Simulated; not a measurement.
# V_N (+1) in a 54-atom cell of GaN (F-43m), part 2 of 2

One charge state (+1) of a vacancy in GaN (F-43m), run in a cell of 54 host atoms with 1 N taken out.

Plane-wave PAW DFT, r2SCAN; relaxation and single points of a defect supercell at fixed charge in a uniform background.

So far: The starting structure; Relaxing the atoms, r2SCAN.

### Step 3. Single point

Level of this step: plane-wave PAW DFT, r2SCAN; single point of a charged defect supercell on the structure relaxed with r2SCAN; PAW set soft_1.

This run also reports how far each state near the gap is spread.

The input, qp1.point/input.yaml:

```yaml
crystal:
  checkpoint: "../qp1.relax.run"
  host: checkpoint
total_charge: 1
basis:
  ecutwfc: 500
  xc_grid: 2
hamiltonian:
  xc: r2scan
  pseudopotentials: { kind: paw, paw: { folder: soft_1 } }
kpoints:
  mp_grid: { grid: [2, 2, 2], shift: [0.5, 0.5, 0.5] }
scf:
  occupations: { method: fixed }
  max_iter: 60
output:
  forces: true
  eigenvalues: true
  charged_corrections:
    epsilon: 6.0
    static_epsilon: 10.56
    defect_position: [0.416667, 0.416667, 0.416667]
  eigenstates: { localisation: true }
  populations: true
  band_densities: [{ bands: [v1, v1] }, { bands: [c1, c1] }]
  write_density: true
  write_potential: true
  volumetric_format: npy
checkpoint:
  read: "../qp1.relax.run"
  write: "../qp1.point.run"
  compress: false
  write_wavefunctions: false
  write_every: 100000
```

Started as:

```
dft run input.yaml --threads 4 --pin off --max-ram 15073MiB --backend cpu --events-out ev --progress --plain --runs-dir out
```

Numbers of over 12 decimals in the logs are rounded to 6 here.

The program printed:

```text
[...]
crystal.checkpoint: the structure is that of <dir>, a `relax` run, at its step 4: its result, under r2scan at a charge of 1 e; 53 atoms read, 0 with a starting moment; crystal.structure_sha256 for this input is
[...]
Crystal: 53 atoms, lattice volume = 614.353 Å³
Basis set: ecut = 500 eV, 15593 PW (Γ), exchange–correlation on 144×144×144 points (8 copies of the dense FFT grid, shifted against one another)
Bands: 293, of which v1, the nominal top of the filled ones, is band 240 counted from 1 (239 counted from 0)
Symmetry: 1 space group operations
[...]
k-points: 4 of 8 (time reversal used)
[...]
Stability of the state it starts from, as read at its close in the unpolarized treatment: not read negative (Ritz values of 1 − χ₀K, real part plus size of imaginary part, from 0.93 to 1.3, by its mixing steps under no symmetry)
[...]
SCF iter   1: F=—  HF=-112385.038215 eV  |F-HF|=—  |Δ(HF+E_count)|=         —  Δρ=4.15e-7  dr2=7.40e-10  dr2_τ=6.43e-11  ethr=1.00e-12  ⟨swp⟩=3.0  Hψ=2886  notcnv=0
[...]
SCF iter   2: F=-112385.038215 eV  HF=-112385.038215 eV  |F-HF|=1.16e-10  |Δ(HF+E_count)|=  2.04e-10  Δρ=2.58e-7  dr2=3.12e-10  dr2_τ=4.40e-12  ethr=1.00e-12  ⟨swp⟩=5.0  Hψ=5020  notcnv=0
SCF 1 converged in 2 iterations: F = -112385.038215 eV  dr2 = 3.12e-10
[...]
SCF converged after 2 iterations
Free energy (F): -112385.038215 eV
[...]
Internal energy: -112385.038215 eV  (E = F + TS)
E sigma→0 (E₀):  -112385.038215 eV
Fermi energy:    9.300102 eV
[...]
--- Forces (eV/Å), atoms counted from 1 ---
  atom   1  Ga     0.00003462     0.00053444    -0.00043298
  atom   2  N      0.00131022     0.00112928     0.00050011
  [... 7 atoms left out ...]
  atom  10  N     -0.00224392    -0.00141094    -0.00240496
  [... 1 atom left out ...]
  atom  12  N     -0.00068452     0.00182307    -0.00182427
  [... 3 atoms left out ...]
  atom  16  N     -0.00143524     0.00060836     0.00268654
  [... 10 atoms left out ...]
  atom  27  Ga     0.00522455     0.00513504     0.00524907
  atom  28  Ga    -0.00032121     0.00011842    -0.00190671
  atom  29  N      0.00009653    -0.00112115     0.00179015
  [... 1 atom left out ...]
  atom  31  N     -0.00043335     0.00063474    -0.00220581
  atom  32  Ga    -0.00013485    -0.00193140    -0.00086870
  atom  33  N     -0.00138763     0.00254850    -0.00188422
  [... 10 atoms left out ...]
  atom  44  Ga    -0.00129232    -0.00066183    -0.00072092
  [... 9 atoms left out ...]
  max |Σ_I F_I| component: 7.72e-3 eV/Å
--- Charged-cell corrections in eV (Makov–Payne, q = +1.000 e, ε = 6.000 of the electrons, 10.560 with the ions) ---
[...]
E_corr1          = +0.407697  (monopole, q²α_M/2εL)
  F Makov-Payne    = n/a  (the rows are of the electrons' constant alone; dft place-levels tells what screens the charge)
[...]
--- Band table (eV) ---
[...]
[... further k-points left out ...]
--- Löwdin populations: 53 sites ---
  site symbol       q [e]
     0     Ga     12.1504
     1      N      5.7958
  [... 7 atoms left out ...]
     9      N      5.7839
  [... 1 atom left out ...]
    11      N      5.7847
  [... 3 atoms left out ...]
    15      N      5.7847
  [... 10 atoms left out ...]
    26     Ga     12.3096
    27     Ga     12.3062
    28      N      5.7838
  [... 1 atom left out ...]
    30      N      5.7847
    31     Ga     12.3060
    32      N      5.7838
  [... 10 atoms left out ...]
    43     Ga     12.3059
  [... 9 atoms left out ...]
  spilling = 0.001603 (of n_electrons = 480.000000)
--- Band densities, each state counted as filled ---
  window                                       electrons  max residual (eV)  cut levels
  bands: [v1, v1]                               2.000000             2.2e-9           1
  bands: [c1, c1]                               2.000000             5.1e-6           0
```

The job ended after 32 s (4 threads of Intel Xeon 6975P-C (Granite Rapids), shared host; peak memory 4.1 GiB).

From eigenstates.tsv, first k-point; energies on the run's zero. The participation number counts the atoms that a state is spread over, of 53; bands count from 0.

```
spin  band  energy (eV)  occupation  participation  largest share on  share
both   234        8.521        2.00           32.2               N12   0.04
both   235        8.716        2.00           33.2               N18   0.04
both   236        8.716        2.00           33.2               N14   0.05
both   237        8.909        2.00           23.7              Ga28   0.08
both   238        9.164        2.00           29.4               N14   0.05
both   239        9.164        2.00           29.4                N6   0.05
both   240       12.153        0.00           26.9              Ga27   0.14
both   241       12.756        0.00           23.3              Ga27   0.15
both   242       12.907        0.00            9.4              Ga32   0.20
both   243       12.908        0.00            9.4              Ga28   0.25
both   244       14.000        0.00           49.6               Ga9   0.03
```

Under r2SCAN at the first k-point of a 2×2×2 shifted mesh, the highest filled state is spread over 29 of 53 atoms, and the lowest empty one, 2.99 eV above it, is spread over 27 of 53 atoms.

Valence electrons by atom (Löwdin), nearest atoms first, with the excess over far atoms of the same element, which can also hold differences between inequivalent host sites (the log counts sites from 0):

```
atom  distance from the centre (Å)  electrons  excess
Ga28                          1.97     12.306   0.156
Ga32                          1.97     12.306   0.155
Ga27                          1.98     12.310   0.159
Ga44                          1.98     12.306   0.155
 N12                          3.16      5.785  -0.012
 N16                          3.16      5.785  -0.012
 N29                          3.16      5.784  -0.013
 N33                          3.16      5.784  -0.013
```

Smooth density of the highest filled band in the ac plane at fractional y = 0.417, through the centre, with atoms of N within 0.45 Å of it.

Ten steps, logarithmic in the rise over the least value, from '_' (0.01 × 1e-2 Å⁻³) to '@' (9.08 × 1e-2 Å⁻³), each cell a mean:
```
......::::::....::::--==++==::..__..____::==++++--::..
::..____________::::------::..____________..::::::::::
==--::__________::====--::..______......______....::==
****==..______..::++****==::______::----::______..--++
%%@@##--........::++%%%%**==..____::==**++::..____::++
**@@%%**==--::::--++##%%##++::____..==****==--..__..--
::--##@@##==::..::==##@@##==::______::==++**++::..____
__::++####++::....::==####++--..______..--====--..____
....::====--::--====--::====--::....____..::::::..__..
............--++******==::..........__________________
..::::..__::==**##%%%%##++--..__..::::..____________..
------::__::==**##%%%%%%##**==....--==----::......::--
********--::==**##%%%%%%%%##**==::==********==::::--++
##@@%%@@**::==**%%%%@@@@%%%%##**----##@@%%@@##==----++
**%%##%%##==--**##%%%%@@@@%%%%##++::==####%%##++==--==
--++++++**==::==**%%%%%%%%%%%%##**==::==++++++++--::::
::::::::----::..==**############**==....--::::::::::::
..______..::::....--++**********++--....::::..______..
....________..::::::::----====--::::::--::::..______..
----::..______..--++**==::........--****==::______..::
++**++--..______::++%%%%**--..__..==##@@##--..______::
==****++--..____::==**%%##++::....--**%%%%**==::____..
::==****++::....::++##@@##++--......::--%%@@%%++::....
..::==++==--....::--++####++::......__..++%%##**==::..
```
Columns run along a (9.5 Å), rows up along c (9.5 Å). Atoms in or near the plane, at fractional coordinates: N at (0.08, 0.08), N at (0.08, 0.42), N at (0.08, 0.75), N at (0.42, 0.08), N at (0.42, 0.75), N at (0.75, 0.08), N at (0.75, 0.42), N at (0.75, 0.75).

Smooth density of the lowest empty band in the ac plane at fractional y = 0.417, through the centre, with atoms of N within 0.45 Å of it.

Ten even steps from '0' (0.000 Å⁻³) to '9' (0.065 Å⁻³), each cell a mean:
```
000000000000000000000001111
100000000000000000000001121
100000000000000000000000111
000000000001000000000000001
001100000123100000011000000
004720000265300000012100000
015930000059300000011100000
001210122002200000000000000
000000245420000000000000000
000001368852000000000000000
000001257874200000000000000
000000134553210000000000000
012100122221111100121100000
124610122100123310285410000
014620123210135641058310000
000110023431137874002200000
000000012332235885200000000
000000001122223564200000000
000000000000111221000000000
000000000000000000010000000
001000000155100000276200000
012100000146400000168300000
001100000013100000011000000
000000000001100000000000110
```
Columns run along a (9.5 Å), rows up along c (9.5 Å). Atoms in or near the plane, at fractional coordinates: N at (0.08, 0.08), N at (0.08, 0.42), N at (0.08, 0.75), N at (0.42, 0.08), N at (0.42, 0.75), N at (0.75, 0.08), N at (0.75, 0.42), N at (0.75, 0.75).

Electrostatic potential energy in the ac plane at fractional y = 0.417, through the centre, with atoms of N within 0.45 Å of it. With pseudopotentials it is smooth inside the atoms' cores, unlike the true potential.

Ten even steps from '_' (-38 eV) to '@' (13 eV), each cell a mean:
```
%%##@@@@@@@@####@@%%##@@@@@@@@####@@%%##@@@@@@@@####@@
####%%@@@@@@@@########%%@@@@@@@@########%%@@@@@@@@####
##%%%%@@@@@@@@@@%%##%%%%@@@@@@@@@@%%##%%%%@@@@@@@@@@%%
%%%%%%@@@@@@@@@@@@%%%%%%@@@@@@@@@@@@%%%%%%@@@@@@@@@@@@
**::--##@@@@@@@@@@**::--##@@@@@@@@@@**::--##@@@@@@@@@@
**____..##@@@@@@@@**____..##@@@@@@@@**____..##@@@@@@@@
%%==____==%%######%%==____++%%######%%==____++%%####%%
##%%**++**%%########%%**++**%%########%%**++##%%######
%%##@@@@@@@@####%%####@@@@@@@@####@@%%##@@@@@@@@####@@
####%%@@@@@@@@########%%@@@@@@@@########%%@@@@@@@@####
##%%@@@@@@@@@@@@%%##%%%%@@@@@@@@@@%%##%%%%@@@@@@@@@@%%
%%##%%@@@@@@@@@@@@@@@@@@@@@@@@@@@@@@%%##%%@@@@@@@@@@@@
**::--##@@@@@@@@@@@@@@@@@@@@@@@@@@@@++::--##@@@@@@@@@@
**____..##@@@@@@@@@@@@@@@@@@@@@@@@@@**____..##@@@@@@@@
%%==____==%%######@@@@@@@@@@@@######%%==____++%%####%%
##%%**++**%%########%%@@@@@@%%########%%**++##%%######
%%##@@@@@@@@####@@####@@@@@@@@####%%%%##@@@@@@@@####@@
####%%@@@@@@%%########%%@@@@@@@@########%%@@@@@@@@####
##%%%%@@@@@@@@@@%%##%%%%@@@@@@@@@@%%####%%@@@@@@@@@@%%
%%##%%@@@@@@@@@@@@%%##%%@@@@@@@@@@@@%%##%%@@@@@@@@@@@@
**::--##@@@@@@@@@@++::::##@@@@@@@@@@++::--##@@@@@@@@@@
**____..##@@@@@@@@**____..##@@@@@@@@**____..##@@@@@@@@
%%==____++%%######%%==____++%%%%##%%%%==____++%%######
##%%**++##%%########%%**++##%%########%%**++##%%######
```
Columns run along a (9.5 Å; values clipped at the 3rd and 97th percentile), rows up along c (9.5 Å). Atoms in or near the plane, at fractional coordinates: N at (0.08, 0.08), N at (0.08, 0.42), N at (0.08, 0.75), N at (0.42, 0.08), N at (0.42, 0.75), N at (0.75, 0.08), N at (0.75, 0.42), N at (0.75, 0.75).

From the caveats of place-levels on the r2SCAN run of this state at a 2×2×2 shifted mesh, each cut to its opening words:

- charge +1: it parts from the run at its places by a charge that spreads by about 1.5 Å along one vector (1.3 Å or more is wide), by its potential at epsilon 6, taken for [...]
- charge +1: its alignment with the host at atomic sites is doubtful: the mean over the far sites moves by -0.1521 eV from their farther parts to their nearer, more than [...]

### Step 4. What came out

```
charge                                                                 : +1
total moment                                                           : none, the run has no spin polarisation
energy gained in the first finished relaxation of this state as set up : 1.37 eV, from the randomly displaced start
largest displacement from the ideal sites                              : 0.03 Å
atoms nearest to the centre                                            : Ga 1.97, Ga 1.97, Ga 1.98, Ga 1.98, N 3.16, N 3.16, N 3.16, N 3.16, N 3.17, N 3.17, N 3.17, N 3.17, N 3.17, N 3.18 Å
highest filled state at the first k-point                              : spread over 29 of 53 atoms
lowest empty state at the first k-point                                : 2.99 eV above it, spread over 27 of 53 atoms
```

**Reading.** At charge +1 the cell relaxes by 1.37 eV from its start (a figure that depends in part on that start) in its first finished relaxation; after the last one (r2SCAN) atoms stand up to 0.03 Å from the ideal sites; at the first k-point the highest filled state is spread over 29 of 53 atoms and the lowest empty one lies 2.99 eV above it. place-levels (r2SCAN) holds charge +1 at 0 μB, and puts (+2/+1) at -0.21 eV and (+1/0) at 2.39 eV above the valence top, with a gap of 2.17 eV. The energy fell by 1.372 eV from the randomly displaced start; against the sites as typed, Ga44 ends farthest off, by 0.03 Å, once the mean shift is taken out. Against a neutral run at the same places, place-levels reads the difference in charge as wide (1.52 Å where it is widest against the cell, wide from 1.35 Å); the carrier so read can be that of either run. Keep in mind: r2SCAN makes the gap too small and tends to spread out bound carriers.

[Logs are printed without paths, hosts, clocks, repeated set-up lines and the standing remarks that a program may print on its own settings, such as how far it seeks lower states.]

[Hosts, paths, dates, database ids (printed as entryN), source tags and the programs' standing remarks are cut or masked in the printed files.]

[A defect's name tells the site on which it was built; relaxed atoms can leave that site.]

[For some hosts the program warned that the k-mesh of the response run may be too coarse for force constants and the static dielectric constant; such warnings are not shown here.]
